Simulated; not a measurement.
In doubt: masses and optical values from hybrid runs of this build are listed as unsure (in some of the runs), which bears on the screening that GW takes from such a start; one-shot GW on d or f shells is unsure, so the values of those runs are not to be relied on.

Two G0W0 runs on Cs2CoAgF6 (Fm-3m).

The structure is cubic, space group Fm-3m (No. 225). The conventional cell has a = 8.946 Å, b = 8.946 Å, c = 8.946 Å, α = 90.00°, β = 90.00°, γ = 90.00°. Cs has 12 F at 3.18 Å nearest. Nearest to Co lie 6 F at 1.90 Å. Nearest to Ag lie 6 F at 2.57 Å. Nearest to F lie 1 Co at 1.90 Å and 1 Ag at 2.57 Å and 4 Cs at 3.18 Å. Farther neighbours and most contacts between anions are not listed.

```cif
data_structure
_symmetry_space_group_name_H-M 'P 1'
_symmetry_Int_Tables_number 1
_cell_length_a 6.3257
_cell_length_b 6.3257
_cell_length_c 6.3257
_cell_angle_alpha 60.000
_cell_angle_beta 60.000
_cell_angle_gamma 60.000
_cell_volume 178.99
loop_
_atom_site_label
_atom_site_type_symbol
_atom_site_fract_x
_atom_site_fract_y
_atom_site_fract_z
_atom_site_occupancy
Cs1 Cs 0.25000 0.25000 0.25000 1
Cs2 Cs 0.75000 0.75000 0.75000 1
Co3 Co 0.00000 0.00000 0.00000 1
Ag4 Ag 0.50000 0.50000 0.50000 1
F5 F 0.21275 0.21275 0.78725 1
F6 F 0.21275 0.78725 0.78725 1
F7 F 0.78725 0.78725 0.21275 1
F8 F 0.21275 0.78725 0.21275 1
F9 F 0.78725 0.21275 0.78725 1
F10 F 0.78725 0.21275 0.21275 1
```

The cell is the Materials Project's (PBE, PBE+U or r2SCAN) relaxed one; the ions were relaxed with PBE or PBE+U in the database cell. Spin-orbit coupling is left out unless a run names it.

The first (start HSE06, 4×4×4 mesh, 981 empty bands, screening to 180 eV, PAW set soft_1 files; 1 × NVIDIA H100 80GB HBM3 (shared by 6 runs) with 2 threads of AMD EPYC 7R13 (Zen 3), shared host) gave, on its mesh: starting gap 4.37 eV, G0W0 gap 5.65 eV, RPA ε∞ (mean) 2.35, 3.6 min.

The second gave: starting gap 0.84 eV, G0W0 gap 3.20 eV, RPA ε∞ (mean) 3.04, 1.7 min.

**Question.** What was changed in the input? Choose among start, files, mesh, bands and cutoff, frequency model or another key.

Changed: start from HSE06 to PBE and frequency model from contour deformation to plasmon pole. A jump of this size in the start, with ε∞ moving the other way, marks another functional. Other changes could give like numbers; this is the one that was made.

Limits: not at the basis limit; no spin polarisation; d shell near the gap, gap tends to lie low; d states lean on the start; no spin-orbit coupling.

[Paths, hosts, dates, memory and timing lines, banners, echoed tables and standing remarks are left out of the program output.]

[Logs are printed without paths, hosts, clocks, repeated set-up lines and the standing remarks that a program may print on its own settings, such as how far it seeks lower states.]

[Runs of the session that timed out or met a known fault of the program may be left out.]

[Cells called generated may have been cut or substituted from an entry of the Crystallography Open Database or the Materials Project.]

[Hosts, paths, dates, database ids (printed as entryN), source tags and the programs' standing remarks are cut or masked in the printed files.]
